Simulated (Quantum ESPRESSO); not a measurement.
# Si (3C polytype, cell built by hand): band edges, effective masses and transport

How do electrons and holes move in Si (3C polytype, cell built by hand)? Find the band edges, their curvature and the transport coefficients against doping.

Calculated with Quantum ESPRESSO 7.5; DFT PBEsol, scalar-relativistic, plane waves, GBRV ultrasoft pseudopotentials.

The experiments to compare with:

“Enhanced near-infrared absorber: two-step fabricated structured black silicon and its device application” (2018, pmc:6179974) reports for Si, diamond cubic, by absorptance spectroscopy with Tauc analysis (unstructured n-type silicon wafer, reference for black silicon, 300 K): band gap (indirect optical gap from Tauc plot of Kubelka-Munk function) 1.12 eV [Extrapolated Tauc tangent of Kubelka-Munk function at room temperature; phonon-assisted …].

Most raw output is cut from this account.

**1. Starting point**

It takes space group Fd-3m (No. 227, cubic). Conventional cell: a = 5.431 Å, b = 5.431 Å, c = 5.431 Å, α = 90.00°, β = 90.00°, γ = 90.00°. Nearest to Si lie 4 Si at 2.35 Å.

**2. A first look on a coarse mesh**

A cheap first run: it tells metal from semiconductor and sets the mesh and the occupations of what follows.

probe.in

```
&control
   calculation = 'scf'
   prefix = 'x'
   outdir = './tmp'
   pseudo_dir = './pseudo'
   tprnfor = .true.
   tstress = .true.
   verbosity = 'high'
/
&system
   ibrav = 0
   nat = 2
   ntyp = 1
   ecutwfc = 40.0
   ecutrho = 240.0
   occupations = 'smearing'
   smearing = 'gaussian'
   degauss = 0.01
/
&electrons
   conv_thr = 1.0d-07
   mixing_beta = 0.7
   electron_maxstep = 100
/
ATOMIC_SPECIES
 Si     28.0850  Si.upf
CELL_PARAMETERS angstrom
     0.000000000    2.715290000    2.715290000
     2.715290000    0.000000000    2.715290000
     2.715290000    2.715290000    0.000000000
ATOMIC_POSITIONS crystal
 Si     0.750000000   0.750000000   0.750000000
 Si     0.500000000   0.500000000   0.500000000
K_POINTS automatic
 6 6 6 0 0 0
```

The run is started by

```sh
$ OMP_NUM_THREADS=1 mpirun -n 4 pw.x -nk 4 -in probe.in > probe.out
```

Wall time 3.6 s (4 MPI ranks of Intel Xeon at 2.70GHz, shared host); peak memory 0.08 GiB.

This step gave:

```yaml
free_energy: -260.1152 eV
energy_per_atom: -130.0576 eV
volume_per_atom: 20.02 Å³
pressure: 0.154 GPa
gap_on_the_ground_state_mesh: 0.5936 eV
```

The cell starts near rest (0.2 GPa), and the mesh shows a gap of 0.59 eV.

**3. Relaxation**

Gaps and masses hang on the geometry, which is therefore relaxed at this level first.

relax.in

```
&control
   calculation = 'vc-relax'
   prefix = 'x'
   outdir = './tmp'
   pseudo_dir = './pseudo'
   tprnfor = .true.
   tstress = .true.
   forc_conv_thr = 2.0d-05
   etot_conv_thr = 1.0d-07
   nstep = 40
/
&system
   ibrav = 0
   nat = 2
   ntyp = 1
   ecutwfc = 40.0
   ecutrho = 240.0
   occupations = 'fixed'
   nbnd = 6
/
&electrons
   conv_thr = 1.0d-11
   mixing_beta = 0.7
   electron_maxstep = 100
/
&ions
/
&cell
   press_conv_thr = 0.1
/
ATOMIC_SPECIES
 Si     28.0850  Si.upf
CELL_PARAMETERS angstrom
     0.000000000    2.715290000    2.715290000
     2.715290000    0.000000000    2.715290000
     2.715290000    2.715290000    0.000000000
ATOMIC_POSITIONS crystal
 Si     0.750000000   0.750000000   0.750000000
 Si     0.500000000   0.500000000   0.500000000
K_POINTS automatic
 10 10 10 0 0 0
```

The run is started by

```sh
$ OMP_NUM_THREADS=1 mpirun -n 4 pw.x -nk 4 -in relax.in > relax.out
```

It took 11 s on 4 MPI ranks; peak memory 0.08 GiB.

Little changed from the start: no atom moved by 0.005 Å and no cell edge by 0.1 %.

Numbers from this step:

- free energy: -260.1401 eV
- energy per atom: -130.0701 eV
- volume per atom: 20.04 Å³
- pressure: 0 GPa
- gap on the ground-state mesh: 0.4761 eV

**4. Ground state**

The self-consistent density of the unstrained cell, on which its band runs build.

scf.in

```
&control
   calculation = 'scf'
   prefix = 'x'
   outdir = './tmp'
   pseudo_dir = './pseudo'
   tprnfor = .true.
   tstress = .true.
/
&system
   ibrav = 0
   nat = 2
   ntyp = 1
   ecutwfc = 40.0
   ecutrho = 240.0
   occupations = 'fixed'
   nbnd = 6
/
&electrons
   conv_thr = 1.0d-12
   mixing_beta = 0.7
   electron_maxstep = 100
/
ATOMIC_SPECIES
 Si     28.0850  Si.upf
CELL_PARAMETERS angstrom
     0.000000000    2.716060256    2.716060256
     2.716060256    0.000000000    2.716060256
     2.716060256    2.716060256    0.000000000
ATOMIC_POSITIONS crystal
 Si     0.750000000   0.750000000   0.750000000
 Si     0.500000000   0.500000000   0.500000000
K_POINTS automatic
 10 10 10 0 0 0
```

The run is started by

```sh
$ OMP_NUM_THREADS=1 mpirun -n 4 pw.x -nk 4 -in scf.in > scf.out
```

It took 3.9 s on 4 MPI ranks; peak memory 0.08 GiB; 14 s of CPU time.

At this level the gap is 0.48 eV on the k-mesh of the self-consistent run, which can miss the band edges.

**5. Band mesh and path**

A mesh of 18×18×18 points at fixed density shows where the extrema lie and feeds the interpolation.

nscf.in

```
&control
  verbosity = 'high'
   calculation = 'nscf'
   prefix = 'x'
   outdir = './tmp'
   pseudo_dir = './pseudo'
/
&system
  nbnd = 12
   ibrav = 0
   nat = 2
   ntyp = 1
   ecutwfc = 40.0
   ecutrho = 240.0
   occupations = 'fixed'
/
&electrons
  diago_full_acc = .true.
  diago_thr_init = 1.0d-9
   conv_thr = 1.0d-12
   mixing_beta = 0.7
   electron_maxstep = 100
/
ATOMIC_SPECIES
 Si     28.0850  Si.upf
CELL_PARAMETERS angstrom
     0.000000000    2.716060256    2.716060256
     2.716060256    0.000000000    2.716060256
     2.716060256    2.716060256    0.000000000
ATOMIC_POSITIONS crystal
 Si     0.750000000   0.750000000   0.750000000
 Si     0.500000000   0.500000000   0.500000000
K_POINTS automatic
 18 18 18 0 0 0
```

The run is started by

```sh
$ OMP_NUM_THREADS=1 mpirun -n 4 pw.x -nk 4 -in nscf.in > nscf.out
```

The job ended after 9.3 s (4 MPI ranks; peak memory 0.08 GiB; 36 s of CPU time).

This step gave:

```yaml
gap_on_the_band_mesh: 0.4761 eV
```

**6. Bands along a path**

Eigenvalues along a path through the zone show the dispersion between the points of the mesh.

A path through the symmetry points, for the eye.

bands.in, as its differences from nscf.in of step 5:

```diff
@@ -2,3 +2,3 @@
   verbosity = 'high'
-   calculation = 'nscf'
+   calculation = 'bands'
    prefix = 'x'
@@ -32,3 +32,12 @@
  Si     0.500000000   0.500000000   0.500000000
-K_POINTS automatic
- 18 18 18 0 0 0
+K_POINTS crystal
+ 50
+   0.000000000  0.000000000  0.000000000 1
+   0.062500000  0.000000000  0.062500000 1
+   0.125000000  0.000000000  0.125000000 1
+   0.187500000  0.000000000  0.187500000 1
+   0.250000000  0.000000000  0.250000000 1
+   0.312500000  0.000000000  0.312500000 1
+   0.375000000  0.000000000  0.375000000 1
+   0.437500000  0.000000000  0.437500000 1
+      [... 42 more points cut here ...]
```

The run is started by

```sh
$ OMP_NUM_THREADS=1 mpirun -n 4 pw.x -nk 4 -in bands.in > bands.out
```

The job ended after 3.7 s (4 MPI ranks; peak memory 0.08 GiB; 13 s of CPU time).

The electronic bands at the labelled points (eV, zero at the Fermi or highest occupied level of the dense run; v1 is the highest filled band, c1 the lowest empty one):

```
    point     v3     v2     v1    c1    c2     c3     c4
        Γ   0.00   0.00   0.00  2.52  2.52   2.52   3.30
  halfway  -3.52  -1.91  -1.91  1.04  3.03   5.72   5.72
        X  -7.83  -2.87  -2.87  0.60  0.60  10.05  10.05
  halfway  -7.68  -3.57  -2.76  0.73  1.76   9.00   9.38
        U  -7.24  -4.36  -2.44  1.10  4.05   7.42   7.95
jump to K  -7.24  -4.36  -2.44  1.10  4.05   7.42   7.95
  halfway  -4.21  -2.82  -0.74  2.91  3.78   4.06   5.61
        Γ   0.00   0.00   0.00  2.52  2.52   2.52   3.30
  halfway  -3.95  -0.77  -0.77  1.96  3.46   3.46   6.83
        L  -7.01  -1.20  -1.20  1.46  3.28   3.28   7.52
  halfway  -6.81  -3.49  -2.18  3.00  3.05   5.86   7.04
        W  -7.66  -3.90  -3.90  4.18  4.18   4.94   4.94
  halfway  -7.75  -3.46  -3.46  1.88  1.88   7.78   7.78
        X  -7.83  -2.87  -2.87  0.60  0.60  10.05  10.05
```

The path shows an indirect gap of 0.47 eV (valence top at Γ, conduction bottom between Γ and X). The least direct gap is 2.52 eV.

**7. Locating the extrema**

An extremum need not lie on a mesh point. Small steps around each candidate give slope and curvature, and a Newton step moves towards the true extremum.

bands.in

```
&control
  verbosity = 'high'
   calculation = 'bands'
   prefix = 'x'
   outdir = './tmp'
   pseudo_dir = './pseudo'
/
&system
  nbnd = 12
   ibrav = 0
   nat = 2
   ntyp = 1
   ecutwfc = 40.0
   ecutrho = 240.0
   occupations = 'fixed'
/
&electrons
  diago_full_acc = .true.
  diago_thr_init = 1.0d-9
   conv_thr = 1.0d-12
   mixing_beta = 0.7
   electron_maxstep = 100
/
ATOMIC_SPECIES
 Si     28.0850  Si.upf
CELL_PARAMETERS angstrom
     0.000000000    2.716060256    2.716060256
     2.716060256    0.000000000    2.716060256
     2.716060256    2.716060256    0.000000000
ATOMIC_POSITIONS crystal
 Si     0.750000000   0.750000000   0.750000000
 Si     0.500000000   0.500000000   0.500000000
K_POINTS crystal
 19
   0.000000000  0.444444444  0.444444444 1
   0.000000000  0.468500706  0.468500706 1
   0.024056261  0.444444444  0.468500706 1
   0.024056261  0.468500706  0.444444444 1
   0.017010345  0.461454790  0.478465135 1
  -0.017010345  0.461454790  0.444444444 1
   0.017010345  0.478465135  0.461454790 1
  -0.017010345  0.444444444  0.461454790 1
   0.034020691  0.461454790  0.461454790 1
   0.000000000  0.427434099  0.461454790 1
   0.000000000  0.420388183  0.420388183 1
  -0.024056261  0.444444444  0.420388183 1
  -0.024056261  0.420388183  0.444444444 1
  -0.017010345  0.427434099  0.410423754 1
   0.017010345  0.427434099  0.444444444 1
  -0.017010345  0.410423754  0.427434099 1
   0.017010345  0.444444444  0.427434099 1
  -0.034020691  0.427434099  0.427434099 1
   0.000000000  0.461454790  0.427434099 1
```

Run time: 2.7 s. Hardware: 4 MPI ranks; peak memory 0.08 GiB.

**8. Search between mesh points**

bands.in

```
&control
  verbosity = 'high'
   calculation = 'bands'
   prefix = 'x'
   outdir = './tmp'
   pseudo_dir = './pseudo'
/
&system
  nbnd = 12
   ibrav = 0
   nat = 2
   ntyp = 1
   ecutwfc = 40.0
   ecutrho = 240.0
   occupations = 'fixed'
/
&electrons
  diago_full_acc = .true.
  diago_thr_init = 1.0d-9
   conv_thr = 1.0d-12
   mixing_beta = 0.7
   electron_maxstep = 100
/
ATOMIC_SPECIES
 Si     28.0850  Si.upf
CELL_PARAMETERS angstrom
     0.000000000    2.716060256    2.716060256
     2.716060256    0.000000000    2.716060256
     2.716060256    2.716060256    0.000000000
ATOMIC_POSITIONS crystal
 Si     0.750000000   0.750000000   0.750000000
 Si     0.500000000   0.500000000   0.500000000
K_POINTS crystal
 19
   0.000000000  0.425271626  0.425271626 1
   0.000000000  0.433290379  0.433290379 1
   0.008018754  0.425271626  0.433290379 1
   0.008018754  0.433290379  0.425271626 1
   0.005670115  0.430941741  0.436611856 1
  -0.005670115  0.430941741  0.425271626 1
   0.005670115  0.436611856  0.430941741 1
  -0.005670115  0.425271626  0.430941741 1
   0.011340230  0.430941741  0.430941741 1
   0.000000000  0.419601511  0.430941741 1
   0.000000000  0.417252872  0.417252872 1
  -0.008018754  0.425271626  0.417252872 1
  -0.008018754  0.417252872  0.425271626 1
  -0.005670115  0.419601511  0.413931395 1
   0.005670115  0.419601511  0.425271626 1
  -0.005670115  0.413931395  0.419601511 1
   0.005670115  0.425271626  0.419601511 1
  -0.011340230  0.419601511  0.419601511 1
   0.000000000  0.430941741  0.419601511 1
```

Elapsed: 2.6 s, on 4 MPI ranks; peak memory 0.08 GiB; 8.9 s of CPU time.

**9. Effective masses**

Central differences along 13 directions give the curvature at each extremum. Two step lengths are used, which the caption names.

bands.in

```
&control
  verbosity = 'high'
   calculation = 'bands'
   prefix = 'x'
   outdir = './tmp'
   pseudo_dir = './pseudo'
/
&system
  nbnd = 12
   ibrav = 0
   nat = 2
   ntyp = 1
   ecutwfc = 40.0
   ecutrho = 240.0
   occupations = 'fixed'
/
&electrons
  diago_full_acc = .true.
  diago_thr_init = 1.0d-9
   conv_thr = 1.0d-12
   mixing_beta = 0.7
   electron_maxstep = 100
/
ATOMIC_SPECIES
 Si     28.0850  Si.upf
CELL_PARAMETERS angstrom
     0.000000000    2.716060256    2.716060256
     2.716060256    0.000000000    2.716060256
     2.716060256    2.716060256    0.000000000
ATOMIC_POSITIONS crystal
 Si     0.750000000   0.750000000   0.750000000
 Si     0.500000000   0.500000000   0.500000000
K_POINTS crystal
 159
   0.000000000  0.422441545  0.422441545 1
   0.000000000  0.439732522  0.439732522 1
   0.017290977  0.422441545  0.439732522 1
   0.017290977  0.439732522  0.422441545 1
   0.012226567  0.434668112  0.446894679 1
  -0.012226567  0.434668112  0.422441545 1
   0.012226567  0.446894679  0.434668112 1
  -0.012226567  0.422441545  0.434668112 1
      [... 151 more points cut here ...]
```

Run time: 8.2 s. Hardware: 4 MPI ranks; peak memory 0.08 GiB.

This step gave:

| Quantity | Value |
| --- | --- |
| gap | 0.4655 eV |
| least direct gap at the extrema | 2.521 eV |

Principal masses from central differences at 0.008 and 0.03 1/Å; none where several bands meet, where no mass tensor could be fitted or where the gap at the point is too small for a parabola; 0.04 and 0.08 1/Å away from Γ, extrapolated to zero step, since the plane-wave count jumps with k. Band extrema:

```
      band     point  k1      k2      k3  valleys in the zone  degeneracy  E - E_VBM (eV)  direct gap there (eV)  m1 (m_e)  m2 (m_e)  m3 (m_e)  DOS mass of one valley (m_e)  conductivity mass (m_e)  non-parabolicity (1/eV)
conduction  Γ-X 0.84   0  0.4224  0.4224                    6           1          0.4655                  3.242     0.189     0.189     0.941                         0.323                    0.258                        -
conduction         L   0       0     0.5                    4           1           1.462                  2.666     0.125     0.125      1.82                         0.306                    0.182                        -
   valence         Γ   0       0       0                    1           3               0                  2.521         -         -         -                             -                        -                        -
```

Cartesian directions of the cell. Directional masses, by row:

```
      band     point  branch from the edge  offset from the edge (eV)  m along 100 (m_e)  m along 010 (m_e)  m along 001 (m_e)  m along 110 (m_e)  m along 101 (m_e)  m along 011 (m_e)  m along 111 (m_e)
conduction  Γ-X 0.84                     1                          0              0.947              0.189              0.189              0.315              0.315              0.189              0.257
conduction         L                     1                          0              0.182              0.182              0.182              0.331              0.126              0.126               0.14
   valence         Γ                     1                          0               0.26               0.26               0.26                2.7                2.7                2.7              0.656
   valence         Γ                     2                          0               0.26               0.26               0.26               0.26               0.26               0.26              0.656
   valence         Γ                     3                          0              0.166              0.166              0.166              0.105              0.105              0.105             0.0936
```

The band alignment (eV, zero at the valence-band maximum):

```
                     energy (eV)
conduction Γ-X 0.84         0.47
       conduction L         1.46
          valence Γ         0.00
          valence Γ         0.00
          valence Γ         0.00
```

The refined gap is 0.466 eV, 11 meV under the value on the ground-state mesh, which misses an extremum. The valence top is threefold here, which spin–orbit coupling would split.

[end of part 1 of 2]

[Launcher and loader lines and one remark on files are left out of these logs.]

[Logs are printed without paths, hosts, clocks, repeated set-up lines and the standing remarks that a program may print on its own settings, such as how far it seeks lower states.]

[Hosts, paths, dates, database ids (printed as entryN), source tags and the programs' standing remarks are cut or masked in the printed files.]
